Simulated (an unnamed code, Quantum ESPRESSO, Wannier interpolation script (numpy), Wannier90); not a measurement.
**Ta: cost and accuracy of the Hall conductivities**

Aim: repeat the whole chain for Ta with tighter settings, and see what each step buys.

Program: the unnamed code. Level of theory: PBE, plane waves, spinors with spin–orbit coupling; Wannier interpolation. Results are calculated unless marked as measured.

## 1. The starting structure

Symmetry: Im-3m, No. 229, cubic system. The conventional cell has a = 3.303 Å, b = 3.303 Å, c = 3.303 Å, α = 90.00°, β = 90.00°, γ = 90.00°. Nearest to Ta lie 8 Ta at 2.86 Å.

Structure file:

```cif
data_structure
_symmetry_space_group_name_H-M 'Im-3m'
_symmetry_Int_Tables_number 229
_cell_length_a 3.3026
_cell_length_b 3.3026
_cell_length_c 3.3026
_cell_angle_alpha 90.000
_cell_angle_beta 90.000
_cell_angle_gamma 90.000
_cell_volume 36.02
loop_
_atom_site_label
_atom_site_type_symbol
_atom_site_symmetry_multiplicity
_atom_site_Wyckoff_symbol
_atom_site_fract_x
_atom_site_fract_y
_atom_site_fract_z
_atom_site_occupancy
Ta1 Ta 2 a 0.00000 0.00000 0.00000 1
```

The cell is taken from the Crystallography Open Database. 

## 2. The state with spin–orbit coupling, the unnamed code

Without spin–orbit coupling the spin Hall conductivity of a non-magnetic crystal vanishes, so the run uses two-component states. It also sets the energy scale for the windows of the Wannier step. A path through the zone is solved too, as a test for the model.

Input file input.yaml:

```yaml
crystal:
  lattice:
    - [-1.65128, 1.65128, 1.65128]
    - [1.65128, -1.65128, 1.65128]
    - [1.65128, 1.65128, -1.65128]
  atoms:
    - { symbol: Ta, position: [0.0, 0.0, 0.0] }
kpoints:
  mp_grid: { grid: [7, 7, 7] }
  band_path:
    path:
      - [0.0, 0.0, 0.0]
      - [0.5, -0.5, 0.5]
      - [0.0, 0.0, 0.5]
      - [0.0, 0.0, 0.0]
      - [0.25, 0.25, 0.25]
      - [0.5, -0.5, 0.5]
    npoints: 15
scf:
  occupations: { method: fermi_dirac, width: 0.05 }
  n_extra_bands: 15
  max_iter: 120
hamiltonian:
  xc: pbe
  pseudopotentials: { kind: nc_fr }
magnetization:
  noncollinear: true
  spin_orbit: true
basis:
  ecutwfc: 550.0
output:
  write_bands: true
  eigenvalues: true
checkpoint:
  write: ck
```

On the command line:

```console
> dft run input.yaml --threads 4 --pin off --max-ram 8192MiB --backend cpu --events-out ev --progress --plain --runs-dir out
```

Numbers of over 12 decimals in the logs are rounded to 6 here.

Output:

```text
Warning: basis.ecutwfc = 550 eV is below the records' recommended 789.130201 eV, and the density's cutoff is lower with it unless basis.ecutrho_ratio is high enough to keep the records' density cutoff: compare with a run at a higher cutoff
scf.n_extra_bands = 15 over 13 filled bands (N_el = 13.0): the run solves 28 bands
Engine: dft, aarch64-unknown-linux-gnu
Pseudopotentials: kind: nc_fr
[...]
k-point 0: bands = [... 9 lower, 10.5674, 19.0297, 19.0297, 19.0297, 19.0297, 19.4517, 19.4517, 22.5124, ... 11 higher]
  k-point 1: bands = [... 9 lower, 11.4349, 18.6083, 18.6083, 18.8920, 18.8920, 20.0993, 20.0993, 21.8853, ... 11 higher]
  k-point 2: bands = [... 9 lower, 13.2990, 17.6433, 17.6433, 18.2599, 18.2599, 21.9952, 21.9952, 22.4594, ... 11 higher]
  k-point 19: bands = [... 9 lower, 14.8946, 14.9800, 14.9800, 22.9846, 22.9846, 23.7488, 23.7488, 24.8877, ... 11 higher]
[key lines of the parts left out:]
SCF converged after 6 iterations
Magnetization: |M| = 0.0000 μB,  M = (+0.0000, +0.0000, +0.0000) μB
Free energy (F): -1775.033622 eV
Fermi energy:    18.276548 eV
```

It took 3.6 s on 4 threads of Arm Neoverse N1, shared host; peak memory 0.3 GiB; 13 s of CPU time.

Numbers from this step:

```
Fermi energy : 18.28 eV
```

The run, held to time reversal, converged; its Fermi energy lies at 18.28 eV on this program's zero.

The cutoff lies under the one recommended for these potentials, to save time; total energies need not be converged at it.

## 3. The Wannier set

Hall sums need up to millions of k-points, far too many to solve directly. Wannier functions carry the Hamiltonian from a coarse mesh to any point. States in the frozen window are kept exactly on the mesh, and the wide outer window gives the s and p orbitals states to project on.

Trial orbitals: Ta 6s, Ta 6p and Ta 5d (18 spinor functions). The windows are counted from the Fermi energy of the run before: outer to 36.2 eV above it, frozen to 2.0 eV.

input.yaml, the sections that differ from step 2:

```yaml
kpoints:
  mp_grid: { grid: [7, 7, 7] }
checkpoint:
  read: ck
  post_process_only: true
output:
  wannier:
    kmesh: [5, 5, 5]
    projections:
      - { species: Ta, l: s, shell: 6 }
      - { species: Ta, l: p, shell: 6 }
      - { species: Ta, l: d, shell: 5 }
    seedname: w
    disentanglement: { window: [10.42, 54.49], frozen_window: [10.42, 20.28] }
# crystal, scf, hamiltonian, magnetization, basis: as in step 2
```

Output:

```text
[...]
Ta: the file doesn't list 6p, so it is added from the neutral free atom
[...]
Crystal: 1 atoms, lattice volume = 18.010 Å³
Basis set: ecut = 550 eV, 531 PW (Γ)
Bands: 28, of which v1, the nominal top of the filled ones, is band 13 counted from 1 (12 counted from 0)
Symmetry: 48 space group operations + 48 with time reversal
[...]
k-points: 20 of 343
[...]
--- Band table (eV; the first three rows and the last of 20) ---
  k-point 0: bands = [... 9 lower, 10.5674, 19.0297, 19.0297, 19.0297, 19.0297, 19.4517, 19.4517, 22.5124, ... 11 higher]
  k-point 1: bands = [... 9 lower, 11.4349, 18.6083, 18.6083, 18.8920, 18.8920, 20.0993, 20.0993, 21.8853, ... 11 higher]
  k-point 2: bands = [... 9 lower, 13.2990, 17.6433, 17.6433, 18.2599, 18.2599, 21.9952, 21.9952, 22.4594, ... 11 higher]
  k-point 19: bands = [... 9 lower, 14.8946, 14.9800, 14.9800, 22.9846, 22.9846, 23.7488, 23.7488, 24.8877, ... 11 higher]
[key lines of the parts left out:]
Magnetization: |M| = 0.0000 μB,  M = (+0.0000, +0.0000, +0.0000) μB
Free energy (F): -1775.033622 eV
Fermi energy:    18.276548 eV
```

Elapsed: 10 s, on 4 threads; peak memory 0.47 GiB; 33 s of CPU time.

The run warns that some states missed the solver's threshold; the test on the path below shows whether that reached the model.

The run wrote the overlaps, projections and energies for the next step.

## 4. Berry-phase sums

The spin Berry curvature peaks sharply where spin–orbit coupling splits states near the Fermi energy, so the sum is repeated on finer meshes, and a temperature smooths the occupation step.

A script picks the subspace from the projections, lowers the spread by a short descent, and takes spin and orbital operators from the orthonormalised projections. Pairs of states closer than 0.02 eV are damped in the spin and orbital sums (the key broadening serves the optics alone). Meshes are rounded to multiples of the Wannier mesh, and the results are averaged over the point group, which imposes its zeros and equalities. The tops of the windows are set anew from the energies on the Wannier mesh. 

Input file berry.in:

```
seed = w
model = projections
fermi_energy = 18.27655
temperature = 300
threads = 4
electrons = 5
meshes = 40 40 40  90 90 90  135 135 135
reduce_mesh = true
outer_window = 10.42 52.87
frozen_window = 10.42 20.28
subspace_iterations = 15
spread_steps = 150
start = atomic
broadening = 0.2
bands_file = bands.tsv
path = 0 0 0  0.5 -0.5 0.5  0 0 0.5  0 0 0  0.25 0.25 0.25  0.5 -0.5 0.5
check_window = 1.5
```

On the command line:

```console
> python berry.py berry.in
```

Output:

```text
Wannier interpolation of Berry-phase quantities

 bands 44, functions 18, k-points 125 (5 5 5), neighbours 12
 states in the outer window: 28 to 34; frozen: 4 to 8
 subspace: Omega_I = 18.4141 A^2 after 15 iterations; least singular value of the projections 3.34e-02; spread descent 27 steps; share on the trial orbitals 0.9899
 total spread 30.1056 A^2
   n      centre (A)                     spread (A^2)
   1    0.0000    0.0000    0.0000     1.8779
   2    0.0000    0.0000    0.0000     1.8779
   3    0.0000    0.0000    0.0000     2.4764
   4    0.0000    0.0000    0.0000     2.4764
   5    0.0000    0.0000    0.0000     2.4762
   6    0.0000    0.0000    0.0000     2.4762
[...]
sums are averaged over 96 operations of the point group (48 with time reversal)
 Fermi level of the model for 5 electrons at 300 K: 18.4447 eV (+168 meV from the typed one)

 bands on the path within 1.5 eV of the Fermi level: miss against the run's own, r.m.s. 61.5 meV, largest 194 meV (472 levels)
 model ready after 10 s

 anomalous Hall conductivity at the Fermi level (S/cm)
   mesh            T = 0: yz          zx          xy    |  T: yz          zx          xy       seconds   points summed
   40   40   40          0.0         0.0         0.0  |         0.0         0.0         0.0      16.6     64000
   90   90   90          0.0         0.0         0.0  |         0.0         0.0         0.0       7.0     24375
  135  135  135          0.0         0.0         0.0  |         0.0         0.0         0.0      18.0     70000
 mesh 40 40 40: spin Hall z:xy x:yz y:zx    -146.1    -146.1    -146.1; orbital    3963.3    3963.3    3963.3; Nernst   0.000   0.000   0.000
 mesh 90 90 90: spin Hall z:xy x:yz y:zx    -146.8    -146.8    -146.8; orbital    3963.7    3963.7    3963.7; Nernst   0.000   0.000   0.000
 mesh 135 135 135: spin Hall z:xy x:yz y:zx    -147.1    -147.1    -147.1; orbital    3963.6    3963.6    3963.6; Nernst   0.000   0.000   0.000
 largest part removed by the averaging on the shifted mesh 40 40 40 (noise of model and mesh): ahc 0, shc 4, ohc 32

 at the Fermi level, T = 300 K: states below 5.000, density of states 1.293 /eV a cell
[...]
plasma energies xx yy zz (eV):    8.864    8.864    8.864
[...]
spin Hall conductivity ((hbar/e) S/cm); rows current, columns field
   x         0.0        0.0        0.0
             0.0        0.0     -147.1
             0.0      147.1        0.0
   y         0.0        0.0      147.1
             0.0        0.0        0.0
          -147.1        0.0        0.0
   z         0.0     -147.1        0.0
           147.1        0.0        0.0
             0.0        0.0        0.0
 orbital (atom-centred) Hall conductivity ((hbar/e) S/cm); rows current, columns field
   x         0.0        0.0        0.0
             0.0        0.0     3963.6
             0.0    -3963.6        0.0
   y         0.0        0.0    -3963.6
             0.0        0.0        0.0
          3963.6        0.0        0.0
   z         0.0     3963.6        0.0
         -3963.6        0.0        0.0
             0.0        0.0        0.0
[...]
done after 52 s
```

Run time: 52 s. Hardware: 4 threads; peak memory 0.27 GiB.

The model misses the run's bands near the Fermi energy by more than 50 meV r.m.s. or 400 meV, so its sums are not taken as properties.

Numbers from this step:

```
least singular value of the projections            : 0.03335
miss along the path near the Fermi energy, r.m.s.  : 0.06150 eV
miss along the path near the Fermi energy, largest : 0.1939 eV
```

## 5. The state with spin–orbit coupling, the unnamed code

The chain is run anew with the cutoff, the self-consistent mesh, the Wannier mesh and the top of the frozen window raised together, so their effects aren't told apart.

input.yaml, the sections that differ from step 3:

```yaml
kpoints:
  mp_grid: { grid: [9, 9, 9] }
  band_path:
    path:
      - [0.0, 0.0, 0.0]
      - [0.5, -0.5, 0.5]
      - [0.0, 0.0, 0.5]
      - [0.0, 0.0, 0.0]
      - [0.25, 0.25, 0.25]
      - [0.5, -0.5, 0.5]
    npoints: 15
basis:
  ecutwfc: 630.0
output:
  write_bands: true
  eigenvalues: true
checkpoint:
  write: ck
# crystal, scf, hamiltonian, magnetization: as in step 3
```

On the command line:

```console
> dft run input.yaml --threads 4 --pin off --max-ram 8192MiB --backend cpu --events-out ev --progress --plain --runs-dir out
```

Output:

```text
[...]
Crystal: 1 atoms, lattice volume = 18.010 Å³
Basis set: ecut = 630 eV, 627 PW (Γ)
Bands: 28, of which v1, the nominal top of the filled ones, is band 13 counted from 1 (12 counted from 0)
Symmetry: 48 space group operations + 48 with time reversal
[...]
k-points: 35 of 729
[...]
k-point 0: bands = [... 9 lower, 10.5632, 19.0506, 19.0506, 19.0506, 19.0506, 19.4716, 19.4716, 22.5315, ... 11 higher]
  k-point 1: bands = [... 9 lower, 11.1007, 18.8014, 18.8014, 19.0298, 19.0298, 19.7990, 19.7990, 22.0580, ... 11 higher]
  k-point 2: bands = [... 9 lower, 12.4644, 18.0919, 18.0919, 18.4707, 18.4707, 21.2844, 21.2844, 21.8318, ... 11 higher]
  k-point 34: bands = [... 9 lower, 14.8058, 14.8639, 14.8639, 23.4823, 23.4823, 24.2301, 24.2301, 25.1165, ... 11 higher]
[key lines of the parts left out:]
SCF converged after 6 iterations
Magnetization: |M| = 0.0000 μB,  M = (+0.0000, +0.0000, +0.0000) μB
Free energy (F): -1775.076373 eV
Fermi energy:    18.487941 eV
```

Run time: 4.8 s. Hardware: 4 threads; peak memory 0.34 GiB; 18 s of CPU time.

Read from the output:

- Fermi energy: 18.49 eV

The run, held to time reversal, converged; its Fermi energy lies at 18.49 eV on this program's zero.

Against the run before, the free energy moves by -43 meV an atom.

## 6. Wannier functions

The Wannier step is made anew for this run.

Trial orbitals: Ta 6s, Ta 6p and Ta 5d (18 spinor functions). The windows are counted from the Fermi energy of the run before: outer to 36.2 eV above it, frozen to 3.0 eV.

input.yaml, the sections that differ from step 5:

```yaml
kpoints:
  mp_grid: { grid: [9, 9, 9] }
checkpoint:
  read: ck
  post_process_only: true
output:
  wannier:
    kmesh: [6, 6, 6]
    projections:
      - { species: Ta, l: s, shell: 6 }
      - { species: Ta, l: p, shell: 6 }
      - { species: Ta, l: d, shell: 5 }
    seedname: w
    disentanglement: { window: [10.41, 54.7], frozen_window: [10.41, 21.49] }
# crystal, scf, hamiltonian, magnetization, basis: as in step 5
```

Output:

```text
[...]
Ta: the file doesn't list 6p, so it is added from the neutral free atom
[...]
Crystal: 1 atoms, lattice volume = 18.010 Å³
Basis set: ecut = 630 eV, 627 PW (Γ)
Bands: 28, of which v1, the nominal top of the filled ones, is band 13 counted from 1 (12 counted from 0)
Symmetry: 48 space group operations + 48 with time reversal
[...]
k-points: 35 of 729
[...]
--- Band table (eV; the first three rows and the last of 35) ---
  k-point 0: bands = [... 9 lower, 10.5632, 19.0506, 19.0506, 19.0506, 19.0506, 19.4716, 19.4716, 22.5315, ... 11 higher]
  k-point 1: bands = [... 9 lower, 11.1007, 18.8014, 18.8014, 19.0298, 19.0298, 19.7990, 19.7990, 22.0580, ... 11 higher]
  k-point 2: bands = [... 9 lower, 12.4644, 18.0919, 18.0919, 18.4707, 18.4707, 21.2844, 21.2844, 21.8318, ... 11 higher]
  k-point 34: bands = [... 9 lower, 14.8058, 14.8639, 14.8639, 23.4823, 23.4823, 24.2301, 24.2301, 25.1165, ... 11 higher]
[key lines of the parts left out:]
Magnetization: |M| = 0.0000 μB,  M = (+0.0000, +0.0000, +0.0000) μB
Free energy (F): -1775.076373 eV
Fermi energy:    18.487941 eV
```

Elapsed: 19 s, on 4 threads; peak memory 0.72 GiB; 61 s of CPU time.

The run warns that some states missed the solver's threshold; the test on the path below shows whether that reached the model.

The run wrote the overlaps, projections and energies for the next step.

## 7. Interpolation on dense meshes

The script again builds its own model from the overlaps and sums it.

Input file berry.in:

```
seed = w
model = projections
fermi_energy = 18.48794
temperature = 300
threads = 4
electrons = 5
meshes = 42 42 42  90 90 90  132 132 132
reduce_mesh = true
outer_window = 10.41 54.04
frozen_window = 10.41 21.49
subspace_iterations = 15
spread_steps = 150
start = atomic
broadening = 0.1
bands_file = bands.tsv
path = 0 0 0  0.5 -0.5 0.5  0 0 0.5  0 0 0  0.25 0.25 0.25  0.5 -0.5 0.5
check_window = 1.5
```

On the command line:

```console
> python berry.py berry.in
```

Output:

```text
Wannier interpolation of Berry-phase quantities

 bands 44, functions 18, k-points 216 (6 6 6), neighbours 12
 states in the outer window: 26 to 34; frozen: 4 to 10
 subspace: Omega_I = 18.8780 A^2 after 15 iterations; least singular value of the projections 3.34e-02; spread descent 46 steps; share on the trial orbitals 0.9876
 total spread 31.1298 A^2
   n      centre (A)                     spread (A^2)
   1   -0.0015    0.0011    0.0000     1.9610
   2    0.0017   -0.0008    0.0001     1.9610
   3    0.0000    0.0000    0.0001     2.5383
   4    0.0000    0.0000   -0.0002     2.5383
   5    0.0019    0.0000    0.0000     2.5384
   6   -0.0021    0.0000    0.0000     2.5384
[...]
sums are averaged over 96 operations of the point group (48 with time reversal)
 Fermi level of the model for 5 electrons at 300 K: 18.4183 eV (-70 meV from the typed one)

 bands on the path within 1.5 eV of the Fermi level: miss against the run's own, r.m.s. 15.6 meV, largest 59 meV (480 levels)
 model ready after 17 s

 anomalous Hall conductivity at the Fermi level (S/cm)
   mesh            T = 0: yz          zx          xy    |  T: yz          zx          xy       seconds   points summed
   42   42   42          0.0         0.0         0.0  |         0.0         0.0         0.0      20.7     74088
   90   90   90          0.0         0.0         0.0  |         0.0         0.0         0.0       8.2     25920
  132  132  132          0.0         0.0         0.0  |         0.0         0.0         0.0      21.2     70848
 mesh 42 42 42: spin Hall z:xy x:yz y:zx    -133.9    -133.9    -133.9; orbital    4035.3    4035.3    4035.3; Nernst   0.000   0.000   0.000
 mesh 90 90 90: spin Hall z:xy x:yz y:zx    -133.8    -133.8    -133.8; orbital    4035.0    4035.0    4035.0; Nernst   0.000   0.000   0.000
 mesh 132 132 132: spin Hall z:xy x:yz y:zx    -133.7    -133.7    -133.7; orbital    4035.0    4035.0    4035.0; Nernst   0.000   0.000   0.000
 largest part removed by the averaging on the shifted mesh 42 42 42 (noise of model and mesh): ahc 0, shc 8, ohc 7

 at the Fermi level, T = 300 K: states below 5.000, density of states 1.356 /eV a cell
[...]
plasma energies xx yy zz (eV):    8.629    8.629    8.629
[...]
spin Hall conductivity ((hbar/e) S/cm); rows current, columns field
   x         0.0        0.0        0.0
             0.0        0.0     -133.7
             0.0      133.7        0.0
   y         0.0        0.0      133.7
             0.0        0.0        0.0
          -133.7        0.0        0.0
   z         0.0     -133.7        0.0
           133.7        0.0        0.0
             0.0        0.0        0.0
 orbital (atom-centred) Hall conductivity ((hbar/e) S/cm); rows current, columns field
   x         0.0        0.0        0.0
             0.0        0.0     4035.0
             0.0    -4035.0        0.0
   y         0.0        0.0    -4035.0
             0.0        0.0        0.0
          4035.0        0.0        0.0
   z         0.0     4035.0        0.0
         -4035.0        0.0        0.0
             0.0        0.0        0.0
[...]
done after 68 s
```

Wall time 68 s (4 threads); peak memory 0.42 GiB.

Counting electrons on the dense mesh moves the Fermi energy by -70 meV from the typed one; the mesh and smearing of the self-consistent run and the miss of the model all enter. All sums of the script use the moved value.

The model follows the run's bands within 1.5 eV of the Fermi energy to 16 meV r.m.s. and 59 meV at worst, inside the 50 and 400 meV that were set as limits.

On the meshes from coarse to fine the spin Hall component z:xy at 300 K reads -134, -134 and -134 (hbar/e) S/cm. The last step changes it by under 1 %, so at the Fermi energy the sum has settled for this model.

## 8. Self-consistent run, the unnamed code

The chain is run anew with the cutoff, the self-consistent mesh, the Wannier mesh and the top of the frozen window raised together, so their effects aren't told apart.

input.yaml, the sections that differ from step 6:

```yaml
kpoints:
  mp_grid: { grid: [11, 11, 11] }
  band_path:
    path:
      - [0.0, 0.0, 0.0]
      - [0.5, -0.5, 0.5]
      - [0.0, 0.0, 0.5]
      - [0.0, 0.0, 0.0]
      - [0.25, 0.25, 0.25]
      - [0.5, -0.5, 0.5]
    npoints: 15
basis:
  ecutwfc: 790.0
output:
  write_bands: true
  eigenvalues: true
checkpoint:
  write: ck
# crystal, scf, hamiltonian, magnetization: as in step 6
```

On the command line:

```console
> dft run input.yaml --threads 4 --pin off --max-ram 8192MiB --backend cpu --events-out ev --progress --plain --runs-dir out
```

Output:

```text
[...]
Crystal: 1 atoms, lattice volume = 18.010 Å³
Basis set: ecut = 790 eV, 935 PW (Γ)
Bands: 28, of which v1, the nominal top of the filled ones, is band 13 counted from 1 (12 counted from 0)
Symmetry: 48 space group operations + 48 with time reversal
[...]
k-points: 56 of 1331
Projection manifold: j_resolved (fully-relativistic pseudo-atomic orbitals)
[...]
k-point 0: bands = [... 9 lower, 10.5631, 19.0520, 19.0520, 19.0520, 19.0520, 19.4730, 19.4730, 22.5325, ... 11 higher]
  k-point 1: bands = [... 9 lower, 10.9273, 18.8913, 18.8913, 19.0768, 19.0768, 19.6503, 19.6503, 22.1779, ... 11 higher]
  k-point 2: bands = [... 9 lower, 11.9122, 18.3759, 18.3759, 18.7047, 18.7047, 20.6359, 20.6359, 21.8088, ... 11 higher]
  k-point 55: bands = [... 9 lower, 14.7576, 14.7987, 14.7987, 23.8006, 23.8006, 24.5113, 24.5113, 25.2388, ... 11 higher]
[key lines of the parts left out:]
SCF converged after 6 iterations
Magnetization: |M| = 0.0000 μB,  M = (+0.0000, +0.0000, +0.0000) μB
Free energy (F): -1775.112836 eV
Fermi energy:    18.428490 eV
```

It took 9.4 s on 4 threads; peak memory 0.4 GiB.

Read from the output:

- Fermi energy: 18.43 eV

The run, held to time reversal, converged; its Fermi energy lies at 18.43 eV on this program's zero.

Against the run before, the free energy moves by -36 meV an atom.

(Part 1 of 2 ends here.)

[Logs and program files are shortened in this print: banners, set-up blocks, solver, clock and traceback lines can be left out without a mark of their own.]

[Logs are printed without paths, hosts, clocks, repeated set-up lines and the standing remarks that a program may print on its own settings, such as how far it seeks lower states.]

[Hosts, paths, dates, database ids (printed as entryN), source tags and the programs' standing remarks are cut or masked in the printed files.]

[Where a cell is said to come from a database of computed structures, the database is the Materials Project.]

[Lattice constants of own cells that a recipe calls measured were typed without a cited source.]

[This study's Quantum ESPRESSO runs used version 7.5.]
